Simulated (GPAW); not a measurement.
Consider BaF2 (Frankdicksonite, Fm-3m).

```
Ba F
1.0
     0.00000    3.10005    3.10005
     3.10005    0.00000    3.10005
     3.10005    3.10005    0.00000
Ba F
1 2
Cartesian
  0.0000 0.0000 0.0000
  4.6501 4.6501 4.6501
  1.5500 1.5500 1.5500
```

Absorber: atom 2, with 4 Ba at 2.68 Å (tetrahedral, site symmetry -43m). Method: GPAW, PBE, full core hole (charged cell), 18-atom cell with 7.6 Å between holes, 3×2×3 k points, dipole transitions, Gaussian full width 0.9 eV up to 4 eV, rising linearly to 3.5 eV at 25 eV.

**Question.** What does the F K edge look like?

Main maxima up to 24 eV above the zero (height): 0.9 eV (2.01), 4.3 eV (2.29), 7.5 eV (0.93), 10.7 eV (0.75), 14.8 eV (1.09) and 18.0 eV (1.21). A K edge sees empty p states on the absorber. The total-energy difference plus the lowest empty eigenvalue puts the zero at 695.30 eV. One term is added: -9.97 eV, since the hole is spin-paired here and a spin-polarised one costs that much less in the free atom (computed apart). The photon energy is then 685.33 eV. The functional and the charged cell's background leave an error of a few eV in such absolute values.

The F K spectrum (energy from the lowest empty level; intensity scaled to a mean of 1 over the first 20 eV):

| E (eV) | intensity |
| --- | --- |
| -2.0 | 0.00 |
| -1.5 | 0.00 |
| -1.0 | 0.00 |
| -0.5 | 0.01 |
| 0.0 | 0.20 |
| 0.5 | 1.27 |
| 1.0 | 1.97 |
| 1.5 | 0.90 |
| 2.0 | 0.50 |
| 2.5 | 1.11 |
| 3.0 | 1.66 |
| 3.5 | 1.77 |
| 4.0 | 2.07 |
| 4.5 | 2.16 |
| 5.0 | 1.02 |
| 5.5 | 0.37 |
| 6.0 | 0.34 |
| 6.5 | 0.54 |
| 7.0 | 0.80 |
| 7.5 | 0.93 |
| 8.0 | 0.87 |
| 8.5 | 0.80 |
| 9.0 | 0.76 |
| 9.5 | 0.72 |
| 10.0 | 0.71 |
| 10.5 | 0.75 |
| 11.0 | 0.74 |
| 11.5 | 0.68 |
| 12.0 | 0.66 |
| 12.5 | 0.72 |
| 13.0 | 0.82 |
| 13.5 | 0.93 |
| 14.0 | 1.02 |
| 14.5 | 1.08 |
| 15.0 | 1.09 |
| 15.5 | 1.05 |
| 16.0 | 1.01 |
| 16.5 | 1.02 |
| 17.0 | 1.08 |
| 17.5 | 1.17 |
| 18.0 | 1.21 |
| 18.5 | 1.17 |
| 19.0 | 1.04 |
| 19.5 | 0.88 |
| 20.0 | 0.73 |
| 20.5 | 0.63 |
| 21.0 | 0.60 |
| 21.5 | 0.62 |
| 22.0 | 0.70 |
| 22.5 | 0.81 |
| 23.0 | 0.93 |
| 23.5 | 1.04 |
| 24.0 | 1.13 |
| 24.5 | 1.16 |
| 25.0 | 1.15 |
| 25.5 | 1.10 |
| 26.0 | 1.05 |
| 26.5 | 1.02 |
| 27.0 | 1.02 |
| 27.5 | 1.05 |
| 28.0 | 1.11 |
| 28.5 | 1.18 |
| 29.0 | 1.23 |
| 29.5 | 1.25 |
| 30.0 | 1.22 |
| 30.5 | 1.15 |
| 31.0 | 1.05 |

The mesh is coarse (0.44 Å⁻¹ between points), so small maxima may be mesh ripples. The structure is a published determination, not relaxed.

Run times and hardware (GPAW, PBE, BaF2, cutoff 500 eV), all on 4 MPI ranks of Arm Neoverse V2, shared host:

| run | atoms | k-mesh | spectrum's k-mesh | empty bands | core hole | wall time |
| --- | --- | --- | --- | --- | --- | --- |
| SCF | 3 | 7×7×7 | – | – | – | 6.9 s |
| core-level spectrum | 18 | 2×2×2 | 3×2×3 | 215 | FCH | 4.3 min |

[Banner, clock and machine lines of the logs are left out without a mark of their own.]

[Logs are printed without paths, hosts, clocks, repeated set-up lines and the standing remarks that a program may print on its own settings, such as how far it seeks lower states.]

[Hosts, paths, dates, database ids (printed as entryN), source tags and the programs' standing remarks are cut or masked in the printed files.]

[Lists of maxima count a maximum above −3 eV only where it reaches 4 % of the highest in the window and stands out from its surroundings by 2 % of it (1.5 % where it reaches 55 %); shoulders and weaker maxima are passed over, and of the rest the first, up to two pre-edge ones and the few strongest are named.]
